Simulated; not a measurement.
# Charge state +1 of V_O in AcClO (P4/nmm), part 2 of 2

One charge state (+1) of a vacancy in AcClO (P4/nmm), run in a cell of 48 host atoms with 1 O taken out.

Plane-wave PAW DFT, PBEsol and HSE06; relaxation and single points of a defect supercell at fixed charge in a uniform background.

So far: Set-up; Geometry, PBEsol.

### 3. Levels and charges at this geometry

Level of this step: plane-wave PAW DFT, PBEsol; single point of a supercell at fixed charge in a uniform background; PAW set dft+soft_1.

The relaxed structure is kept and the sampling changed to a 2×2×2 shifted mesh. This run also reports how far each state near the gap is spread, and the spin density at the nuclei.

The sampling is now a 2×2×2 shifted mesh.

qp1_M1.semi/input.yaml reads:

```yaml
crystal:
  checkpoint: "../qp1_M1.relax.run"
  host: checkpoint
total_charge: 1
basis:
  ecutwfc: 420
  xc_grid: 2
hamiltonian:
  xc: pbesol
  pseudopotentials:
    kind: paw
    paw: { Cl: "soft_1/Cl.paw", O: "soft_1/O.paw" }
    xc_functional: pbe
kpoints:
  mp_grid: { grid: [2, 2, 2], shift: [0.5, 0.5, 0.5] }
magnetization:
  spin_polarized: true
  initial_magnetization: 1
  spin_locking: { lock_magnetization: hard }
scf:
  occupations: { method: fixed }
  max_iter: 80
output:
  forces: true
  charged_corrections:
    epsilon: [4.22, 4.22, 4.09]
    static_epsilon: [15.22, 15.22, 10.58]
    defect_position: [0.5, 0.5, 0.5]
  eigenvalues: true
  eigenstates: { localisation: true }
  populations: true
  efg: {}
  write_density: true
  write_potential: true
  volumetric_format: npy
checkpoint:
  read: "../qp1_M1.relax.run"
  write: "../qp1_M1.semi.run"
  compress: false
  write_wavefunctions: false
  write_every: 100000
```

On the command line:

```sh
dft run input.yaml --threads 4 --pin off --max-ram 17899MiB --backend cpu --events-out ev --progress --plain --runs-dir out
```

Numbers of over 12 decimals in the logs are rounded to 6 here.

What it wrote:

```text
[...]
crystal.checkpoint: the structure is that of <dir>, a `relax` run, at its step 4: its result, under pbesol at a charge of 1 e; 47 atoms read, 0 with a starting moment; crystal.structure_sha256 for this input is
Ac: projections on atomic orbitals take those of the free atom [Xe 4f14] 5d10 5f0 6s2 6p6 6d1 7s2, of charge +0.00 (hamiltonian.pseudopotentials.projection_atoms); [...]
Ac: output.efg is read without spin–orbit coupling, which moves field gradients at and beside such atoms by some per cent and up to a factor of two; PAW files take it under magnetization.noncollinear and magnetization.spin_orbit
[...]
Crystal: 47 atoms, lattice volume = 997.409 Å³
Basis set: ecut = 420 eV, 19475 PW (Γ), exchange–correlation on 128×128×216 points (8 copies of the dense FFT grid, shifted against one another)
Bands: 323, of which v1, the nominal top of the filled ones, is band 269 counted from 1 (268 counted from 0)
Symmetry: 1 space group operations
[...]
k-points: 4 of 8 (time reversal used)
[...]
Stability of the state it starts from, as read at its close in the collinear treatment: not read negative (Ritz values of 1 − χ₀K, real part plus size of imaginary part, from 1.0 to 1.2, by its mixing steps under no symmetry); [...]
Starting moments: Σ|m| = 1 μB on 47 of 47 sites; this step starts from the density that it was given
[...]
iter 1 solved again at ethr=1.26e-7 eV; its pass at ethr=3.10e-3 eV (dr2=6.78e-4 eV) is discarded
[...]
SCF iter   6: F=-279240.823807 eV  HF=-279240.823807 eV  |F-HF|=1.86e-9  |Δ(HF+E_count)|=   1.11e-9  Δρ=3.54e-7 (↑3.54e-7 ↓3.33e-7)  dr2=3.53e-9  dr2_m=1.20e-10  M=1.000 μB ∫|m|=1.029 μB  ethr=3.58e-12  ⟨swp⟩=8.0  Hψ=14040  notcnv=0
SCF 1 converged in 6 iterations: F = -279240.823807 eV  dr2 = 3.53e-9
[...]
SCF converged after 6 iterations
[...]
Magnetization: 1.0000 μB (269.0000 up, 268.0000 down)
Absolute magnetization: 1.0288 μB (∫|ρ↑−ρ↓|, with the PAW one-centre terms)
[...]
Per-site moments (μB) at R_I (Å): [(0.000606149, 1.014567), (3.432847700119916e-5, 1.011360), (0.0047145, 1.307335), [... 44 left out ...]
Free energy (F): -279240.823807 eV
[...]
Internal energy: -279240.823807 eV  (E = F + TS)
E sigma→0 (E₀):  -279240.823807 eV
Fermi energy:    11.867263 (↑ 11.867263, ↓ 9.432638) eV
[...]
--- Forces (eV/Å), atoms counted from 1 ---
  atom   1  Ac    -0.01107827    -0.00892785    -0.00612376
  atom   2  Ac    -0.00843734     0.00026345    -0.00850257
  [... 9 atoms left out ...]
  atom  12  O      0.00949728     0.01220364    -0.00247446
  [... 2 atoms left out ...]
  atom  15  Cl     0.00523425    -0.00071123     0.00402549
  [... 4 atoms left out ...]
  atom  20  Ac    -0.00090119    -0.01081699    -0.00072726
  [... 3 atoms left out ...]
  atom  24  O      0.00607514    -0.00835254    -0.00212844
  atom  25  Ac    -0.01192735    -0.00500877     0.01099994
  [... 10 atoms left out ...]
  atom  36  O     -0.00517113     0.00460547    -0.00228016
  atom  37  Ac     0.01247649     0.00440600     0.00932834
  [... 1 atom left out ...]
  atom  39  Cl    -0.00517744     0.00258463     0.00328750
  [... 4 atoms left out ...]
  atom  44  Ac     0.00722287     0.00412374     0.00015755
  [... 2 atoms left out ...]
  atom  47  O     -0.01035222    -0.01084740    -0.00146794
  max |Σ_I F_I| component: 1.28e-6 eV/Å
--- PAW observables at the nuclei: V_zz in 10²¹ V/m², potentials from the cell's mean, atoms counted from 1 ---
  [... 22 lines on atoms farther from the defect left out ...]
  atom  12  O  V_zz =    +0.611802   η = 0.5323   by run symmetry: allowed
            electrostatic potential = -627.282838 V   contact ρ = 2147.853799 e/Å³   contact ρ_s (e/Å³): all electrons -0.003279, valence -0.002881
  [... 4 lines on atoms farther from the defect left out ...]
  atom  15  Cl V_zz =    -1.319290   η = 0.7658   by run symmetry: allowed
[...]
atom  20  Ac V_zz =   +30.518170   η = 0.1567   by run symmetry: allowed
[...]
atom  24  O  V_zz =    +0.618687   η = 0.4610   by run symmetry: allowed
[...]
atom  25  Ac V_zz =   +30.532190   η = 0.1526   by run symmetry: allowed
[...]
atom  36  O  V_zz =    +0.624059   η = 0.4526   by run symmetry: allowed
[...]
atom  37  Ac V_zz =   +30.526055   η = 0.1536   by run symmetry: allowed
[...]
atom  39  Cl V_zz =    -1.321645   η = 0.7684   by run symmetry: allowed
[...]
atom  44  Ac V_zz =   +30.567547   η = 0.1576   by run symmetry: allowed
[...]
atom  47  O  V_zz =    +0.615600   η = 0.5329   by run symmetry: allowed
[...]
F Makov-Payne    = n/a  (the rows are of the electrons' constant alone; dft place-levels tells what screens the charge)
[...]
--- Band table (eV; the first three rows and the last of 8) ---
[...]
[... further k-points left out ...]
--- Löwdin populations: 47 sites ---
  site symbol       q [e]    m [muB]
     0     Ac     20.4225     0.0054
     1     Ac     20.4320     0.0006
  [... 9 atoms left out ...]
    11      O      6.3999    -0.0011
  [... 2 atoms left out ...]
    14     Cl      7.0915     0.0019
  [... 4 atoms left out ...]
    19     Ac     20.5087     0.2255
  [... 3 atoms left out ...]
    23      O      6.3996    -0.0011
    24     Ac     20.5095     0.2255
  [... 10 atoms left out ...]
    35      O      6.3997    -0.0012
    36     Ac     20.5095     0.2256
  [... 1 atom left out ...]
    38     Cl      7.0915     0.0019
  [... 4 atoms left out ...]
    43     Ac     20.5089     0.2257
  [... 2 atoms left out ...]
    46      O      6.3998    -0.0012
  spilling = 0.001194 (of n_electrons = 537.000000)
```

Wall time 4.9 min (4 threads of Arm Neoverse V1, shared host); peak memory 6.7 GiB.

Under PBEsol at a 2×2×2 shifted mesh the largest force component on this structure is 0.02 eV/Å.

From eigenstates.tsv, first k-point; energies on the run's zero. The participation number counts the atoms that a state is spread over, of 47; bands count from 0.

```csv
spin,band,energy (eV),occupation,participation,largest share on,share
down,262,9.134,1.00,15.3,O41,0.09
down,263,9.201,1.00,20.4,O41,0.10
down,264,9.253,1.00,11.5,O5,0.14
down,265,9.255,1.00,11.6,O18,0.13
down,266,9.397,1.00,12.7,O41,0.11
down,267,9.433,1.00,10.3,O17,0.11
down,268,13.002,0.00,10.1,Ac20,0.15
down,269,14.200,0.00,38.0,Ac25,0.05
down,270,14.378,0.00,24.6,Ac20,0.09
down,271,14.787,0.00,31.7,Ac25,0.08
down,272,14.810,0.00,27.5,Ac37,0.08
up,263,9.200,1.00,20.4,O41,0.10
up,264,9.252,1.00,11.5,O5,0.14
up,265,9.255,1.00,11.6,O18,0.13
up,266,9.397,1.00,12.7,O41,0.11
up,267,9.433,1.00,10.3,O17,0.11
up,268,11.867,1.00,8.6,Ac44,0.16
up,269,14.090,0.00,31.5,Ac25,0.07
up,270,14.180,0.00,19.0,Ac20,0.11
up,271,14.594,0.00,18.8,Ac25,0.11
up,272,14.617,0.00,24.6,Ac20,0.09
up,273,14.703,0.00,37.0,Ac25,0.06
```

Under PBEsol at the first k-point of a 2×2×2 shifted mesh, the highest filled state is spin up, spread over 9 of 47 atoms, and the lowest empty one, 1.14 eV above it, is spin down, spread over 10 of 47 atoms.

Valence electrons by atom (Löwdin), nearest atoms first, with the excess over far atoms of the same element, which can also hold differences between inequivalent host sites (the log counts sites from 0):

```csv
atom,distance from the centre (Å),electrons,excess
Ac25,2.55,20.510,0.081
Ac20,2.55,20.509,0.080
Ac37,2.56,20.510,0.081
Ac44,2.56,20.509,0.080
O12,2.91,6.400,0.016
O36,2.91,6.400,0.016
O24,2.92,6.400,0.016
O47,2.92,6.400,0.016
```

The largest moments in the atoms' spheres: Ac44 0.02, Ac37 0.02, Ac25 0.02, Ac20 0.02, Cl15 0.01, Cl39 0.01 μB.

Isotropic hyperfine couplings from the contact spin densities (Fermi contact term with core polarisation, no dipolar part), the largest:

```csv
atom,isotope,distance from the centre (Å),contact spin density (e/Å³),A (MHz)
Ac44,227Ac,2.56,8.79,760.9
Ac20,227Ac,2.55,8.77,758.9
Ac37,227Ac,2.56,8.76,758.6
Ac25,227Ac,2.55,8.76,757.9
Ac1,227Ac,4.86,0.161,14.0
Ac13,227Ac,4.87,0.161,14.0
Ac32,227Ac,4.87,0.160,13.9
Ac8,227Ac,4.86,0.160,13.8
Ac14,227Ac,6.14,0.134,11.6
Ac38,227Ac,6.14,0.134,11.6
```

Spin density in the ac plane at fractional y = 0.500, through the centre, with atoms of Ac and Cl and O within 0.45 Å of it.

Ten even steps from '0' (-0.001 e/Å³) to '9' (0.075 e/Å³), each cell a mean:
```
000000000000000000000000
000000000000000000000000
000000000000000000000000
000000000000000000000000
000000000000000000000000
000000000000000000000000
000000000000000000000000
000110000000000000001100
011210000000000000012210
001112000123332000120100
000000002567776410000000
000000013689997520000000
000000012579986420000000
000000001245653210000000
000000000012211000000000
000000000000000000000000
000000000000000000000000
000000000000000000000000
000000000000000000000000
000000000000000000000000
000000000000000000000000
000000000000000000000000
000000000000000000000000
000000000000000000000000
```
Columns run along a (8.4 Å), rows up along c (14.1 Å). Atoms in or near the plane, at fractional coordinates: Ac at (0.25, 0.09), Cl at (0.26, 0.32), O at (0.00, 0.00), Ac at (0.24, 0.60), Cl at (0.25, 0.82), O at (0.00, 0.50), Ac at (0.75, 0.09), Cl at (0.74, 0.32), O at (0.50, 0.00), Ac at (0.76, 0.60), Cl at (0.75, 0.82).

Electrostatic potential energy in the ac plane at fractional y = 0.500, through the centre, with atoms of Ac and Cl and O within 0.45 Å of it. With pseudopotentials it is smooth inside the atoms' cores, unlike the true potential.

Values in eV, 13 rows by 16 columns, each cell a mean:
```
 -4  10  14  13  13  14  14   0  -4  10  14  13  12  14  14   1
 14  14  11  -1  -3   8  14  14  14  14  12   0  -4   7  14  14
 15  14   3 -25 -27  -8  13  15  15  14   4 -23 -28 -10  12  15
 15  14  12   8   8  11  14  15  15  14  13   9   7  11  14  15
 12   8 -11 -43 -43 -15   7  13  13  10  -3 -38 -42 -27   4  12
  6   5 -28 -51 -48 -36   4  12  13   9 -13 -59 -35 -53  -1   7
-25   3  10   5   4   9  13  14  14  13  11   6   4   8  10 -16
 13  14  14  13  11  13  14  13  13  14  14  12  12  14  14  13
 14  14   7 -21 -27 -13  12  14  14  13  -1 -25 -26  -4  13  14
 15  15  12  -1  -6   4  14  15  15  15   9  -4  -5   8  14  15
 14  13   9   2   1   6  12  14  14  13   9   2   1   7  12  14
 13   8 -20 -62 -42 -50   2  12  13   8 -23 -61 -43 -48   2  12
-14   4  -1 -34 -38 -14   7  -8 -14   4  -2 -33 -38 -13   6  -8
```
Columns run along a (8.4 Å; values clipped at the 3rd and 97th percentile), rows up along c (14.1 Å). Atoms in or near the plane, at fractional coordinates: Ac at (0.25, 0.09), Cl at (0.26, 0.32), O at (0.00, 0.00), Ac at (0.24, 0.60), Cl at (0.25, 0.82), O at (0.00, 0.50), Ac at (0.75, 0.09), Cl at (0.74, 0.32), O at (0.50, 0.00), Ac at (0.76, 0.60), Cl at (0.75, 0.82).

Valence density in the ac plane at fractional y = 0.500, through the centre, with atoms of Ac and Cl and O within 0.45 Å of it. It is the smooth field of the valence electrons, not physical close to the nuclei.

Values in units of 1e0 e/Å³, 13 rows by 16 columns, each cell a mean:
```
2.1 0.6 0.1 0.1 0.0 0.1 0.3 1.5 2.1 0.6 0.1 0.1 0.0 0.1 0.3 1.5
0.1 0.1 0.3 0.8 0.8 0.5 0.1 0.1 0.1 0.1 0.3 0.7 0.8 0.5 0.1 0.1
0.0 0.1 0.7 1.4 1.4 1.1 0.2 0.0 0.0 0.1 0.7 1.4 1.4 1.1 0.3 0.0
0.0 0.0 0.1 0.4 0.4 0.2 0.1 0.0 0.0 0.0 0.1 0.3 0.4 0.2 0.1 0.0
0.1 0.1 0.8 3.5 3.7 1.0 0.2 0.0 0.0 0.1 0.5 2.7 4.2 1.6 0.3 0.1
0.9 0.5 1.3 7.4 7.6 2.0 0.2 0.1 0.1 0.2 0.9 5.3 8.7 3.4 0.6 0.5
4.7 1.2 0.2 0.3 0.3 0.1 0.1 0.1 0.1 0.1 0.1 0.2 0.3 0.2 0.6 3.2
0.3 0.1 0.1 0.2 0.3 0.2 0.1 0.1 0.1 0.1 0.1 0.2 0.3 0.1 0.1 0.2
0.0 0.1 0.5 1.4 1.3 1.2 0.3 0.1 0.0 0.2 0.8 1.4 1.3 0.9 0.2 0.0
0.0 0.1 0.2 0.8 1.0 0.6 0.1 0.0 0.0 0.1 0.4 0.9 0.9 0.4 0.1 0.0
0.0 0.0 0.1 0.4 0.5 0.2 0.1 0.0 0.0 0.0 0.2 0.4 0.5 0.2 0.1 0.0
0.2 0.2 1.1 6.9 9.1 2.9 0.4 0.1 0.1 0.2 1.2 6.8 9.3 2.8 0.4 0.0
3.5 1.0 0.6 2.4 3.1 1.0 0.6 2.5 3.4 0.9 0.6 2.4 3.2 1.0 0.6 2.4
```
Columns run along a (8.4 Å), rows up along c (14.1 Å). Atoms in or near the plane, at fractional coordinates: Ac at (0.25, 0.09), Cl at (0.26, 0.32), O at (0.00, 0.00), Ac at (0.24, 0.60), Cl at (0.25, 0.82), O at (0.00, 0.50), Ac at (0.75, 0.09), Cl at (0.74, 0.32), O at (0.50, 0.00), Ac at (0.76, 0.60), Cl at (0.75, 0.82).

### 4. Single point, HSE06

Exact exchange opens the gap and lessens the self-interaction that spreads bound carriers; this run is a single point, since a relaxation would cost many times more. This run also reports how far each state near the gap is spread, and the spin density at the nuclei.

The sampling is now one point at (¼, ¼, ¼).

qp1_M1.hyb/input.yaml, as its differences from qp1_M1.semi/input.yaml of step 3:

```diff
@@ -8,3 +8,3 @@
 hamiltonian:
-  xc: pbesol
+  xc: hse06
   pseudopotentials:
@@ -12,5 +12,4 @@
     paw: { Cl: "soft_1/Cl.paw", O: "soft_1/O.paw" }
-    xc_functional: pbe
 kpoints:
-  mp_grid: { grid: [2, 2, 2], shift: [0.5, 0.5, 0.5] }
+  mp_grid: { grid: [1, 1, 1], shift: [0.25, 0.25, 0.25] }
 magnetization:
@@ -37,3 +36,3 @@
   read: "../qp1_M1.relax.run"
-  write: "../qp1_M1.semi.run"
+  write: "../qp1_M1.hyb.run"
   compress: false
```

What it wrote:

```text
[...]
Warning: kpoints.mp_grid.shift: disabling space-group detection — at a shift other than 0 and half a step a hybrid functional's run that is held to the crystal's symmetry can end above its lowest state, and by default nothing tells of it, so the full k-mesh [...]
[...]
Warning: checkpoint.read: hamiltonian.xc differs: saved pbesol, current hse06; the SCF iterates under this deck's functional from the saved state
[...]
exact exchange: scf.exx.singularity resolves to wigner_seitz, which cuts the screened interaction at the faces of the exchange supercell's Wigner-Seitz cell, so that each pair interacts once, at the shortest of its separations (the periodic images that this [...]
[...]
davidson cushion auto → on  (no smearing: the cushion is to keep the highest requested band from converging to the state above it; pin scf.eigensolver.cushion to override)
Crystal: 47 atoms, lattice volume = 997.409 Å³
[...]
atom  44  Ac V_zz =   +31.290761   η = 0.1451   by run symmetry: not_imposed
[...]
atom  47  O  V_zz =    +0.610613   η = 0.7355   by run symmetry: not_imposed
[...]
--- Band table (eV) ---
[...]
--- Löwdin populations: 47 sites ---
  site symbol       q [e]    m [muB]
     0     Ac     20.2665     0.0041
     1     Ac     20.2771     0.0006
  [... 9 atoms left out ...]
    11      O      6.4914     0.0006
  [... 2 atoms left out ...]
    14     Cl      7.1537     0.0028
  [... 4 atoms left out ...]
    19     Ac     20.3626     0.2240
  [... 3 atoms left out ...]
    23      O      6.4903    -0.0008
    24     Ac     20.3638     0.2243
  [... 10 atoms left out ...]
    35      O      6.4905    -0.0008
    36     Ac     20.3634     0.2241
  [... 1 atom left out ...]
    38     Cl      7.1537     0.0028
  [... 4 atoms left out ...]
    43     Ac     20.3632     0.2245
  [... 2 atoms left out ...]
    46      O      6.4912     0.0006
  spilling = 0.001342 (of n_electrons = 537.000000)
[key lines of the parts left out:]
Magnetization: 1.0000 μB (269.0000 up, 268.0000 down)
Free energy (F): -282495.415797 eV
Fermi energy:    11.555292 (↑ 11.555292, ↓ 8.592056) eV
```

It took 34 min on 4 threads; peak memory 9.7 GiB; 2.2 h of CPU time.

Under HSE06 at one point at (¼, ¼, ¼) the largest force component on this structure is 0.10 eV/Å, so it isn't at rest in these settings.

Under HSE06 at one point at (¼, ¼, ¼), the highest filled state is spin up, spread over 8 of 47 atoms, and the lowest empty one, 1.93 eV above it, is spin down, spread over 10 of 47 atoms.

The largest moments in the atoms' spheres: Ac44 0.02, Ac25 0.02, Ac37 0.02, Ac20 0.02, Cl15 0.01, Cl46 0.01 μB.

Contact couplings A = (2/3) μ0 ge μB gN μN ρs / (2S h), for each element's most abundant magnetic isotope:

```csv
atom,isotope,distance from the centre (Å),contact spin density (e/Å³),A (MHz)
Ac20,227Ac,2.55,9.00,778.7
Ac37,227Ac,2.56,8.99,778.4
Ac44,227Ac,2.56,8.98,777.4
Ac25,227Ac,2.55,8.95,774.4
Ac1,227Ac,4.86,0.131,11.3
```

Spin density in the ac plane at fractional y = 0.500, through the centre, with atoms of Ac and Cl and O within 0.45 Å of it.

Values in e/Å³, 13 rows by 16 columns, each cell a mean:
```
0.000 0.000 0.000 0.000 0.000 0.000 0.000 0.000 0.000 0.000 0.000 0.000 0.000 0.000 0.000 0.000
0.000 0.000 0.000 0.000 0.000 0.000 0.000 0.000 0.000 0.000 0.000 0.000 0.000 0.000 0.000 0.000
0.000 0.000 0.000 0.000 0.000 0.000 0.000 0.000 0.000 0.000 0.000 0.000 0.000 0.000 0.000 0.000
0.001 0.001 0.002 0.001 0.000 0.000 0.000 0.000 0.000 0.000 0.000 0.000 0.000 0.002 0.002 0.001
0.003 0.010 0.015 0.008 0.002 0.003 0.001 0.004 0.005 0.002 0.001 0.003 0.004 0.013 0.014 0.005
0.001 0.003 0.002 0.009 0.003 0.008 0.034 0.047 0.049 0.041 0.017 0.002 0.009 0.003 0.004 0.001
0.003 0.000 0.000 0.001 0.002 0.021 0.053 0.077 0.081 0.064 0.032 0.007 0.001 0.001 0.000 0.001
0.001 0.000 0.000 0.000 0.001 0.006 0.019 0.034 0.037 0.025 0.010 0.002 0.000 0.000 0.000 0.001
0.000 0.000 0.000 0.001 0.001 0.000 0.000 0.002 0.002 0.001 0.000 0.001 0.001 0.000 0.000 0.000
0.000 0.000 0.001 0.003 0.001 0.000 0.000 0.000 0.000 0.000 0.000 0.001 0.003 0.002 0.001 0.000
0.000 0.000 0.000 0.000 0.000 0.000 0.000 0.000 0.000 0.000 0.000 0.000 0.000 0.000 0.000 0.000
0.000 0.000 0.000 0.000 0.000 0.000 0.000 0.000 0.000 0.000 0.000 0.000 0.000 0.000 0.000 0.000
0.000 0.000 0.000 0.000 0.000 0.000 0.000 0.000 0.000 0.000 0.000 0.000 0.000 0.000 0.000 0.000
```
Columns run along a (8.4 Å), rows up along c (14.1 Å). Atoms in or near the plane, at fractional coordinates: Ac at (0.25, 0.09), Cl at (0.26, 0.32), O at (0.00, 0.00), Ac at (0.24, 0.60), Cl at (0.25, 0.82), O at (0.00, 0.50), Ac at (0.75, 0.09), Cl at (0.74, 0.32), O at (0.50, 0.00), Ac at (0.76, 0.60), Cl at (0.75, 0.82).

### 5. Results

```
charge                                                                    : +1
total moment                                                              : 1.00 μB, locked in the input
energy gained in the first finished relaxation of this state as set up    : 1.03 eV, from the randomly displaced start
largest displacement from the ideal sites (PBEsol)                        : 0.10 Å
atoms nearest to the centre (PBEsol)                                      : Ac 2.55, Ac 2.55, Ac 2.56, Ac 2.56, O 2.91, O 2.91, O 2.92, O 2.92 Å
highest filled state at the first k-point (PBEsol, 2×2×2 shifted mesh)    : spin up, spread over 9 of 47 atoms
lowest empty state at the first k-point (PBEsol, 2×2×2 shifted mesh)      : 1.14 eV above it, spin down, spread over 10 of 47 atoms
largest moment in an atom's sphere (PBEsol, 2×2×2 shifted mesh)           : 0.02 μB on Ac44, 2.6 Å from the centre; 3 others come within a tenth of that
largest contact hyperfine coupling (PBEsol, 2×2×2 shifted mesh)           : 761 MHz (227Ac, Ac44)
highest filled state at the first k-point (HSE06, one point at (¼, ¼, ¼)) : spin up, spread over 8 of 47 atoms
lowest empty state at the first k-point (HSE06, one point at (¼, ¼, ¼))   : 1.93 eV above it, spin down, spread over 10 of 47 atoms
largest moment in an atom's sphere (HSE06, one point at (¼, ¼, ¼))        : 0.02 μB on Ac44, 2.6 Å from the centre; 3 others come within a tenth of that
largest contact hyperfine coupling (HSE06, one point at (¼, ¼, ¼))        : 779 MHz (227Ac, Ac20)
```

At charge +1 the cell relaxes by 1.03 eV from its start (a figure that depends in part on that start) in its first finished relaxation; after the last one (PBEsol) atoms stand up to 0.10 Å from the ideal sites; at the first k-point (PBEsol, 2×2×2 shifted mesh) the highest filled state is spread over 9 of 47 atoms and the lowest empty one lies 1.14 eV above it. The energy fell by 1.027 eV from the randomly displaced start; against the sites as typed, Ac37 ends farthest off, by 0.10 Å, once the mean shift is taken out. Keep in mind (PBEsol results): the images are only 8.4 Å apart; PBEsol makes the gap too small and tends to spread out bound carriers; spin–orbit coupling, which can matter with heavy atoms, is left out.

[Logs are printed without paths, hosts, clocks, repeated set-up lines and the standing remarks that a program may print on its own settings, such as how far it seeks lower states.]

[Hosts, paths, dates, database ids (printed as entryN), source tags and the programs' standing remarks are cut or masked in the printed files.]

[A defect's name tells the site on which it was built; relaxed atoms can leave that site.]

[For some hosts the program warned that the k-mesh of the response run may be too coarse for force constants and the static dielectric constant; such warnings are not shown here.]
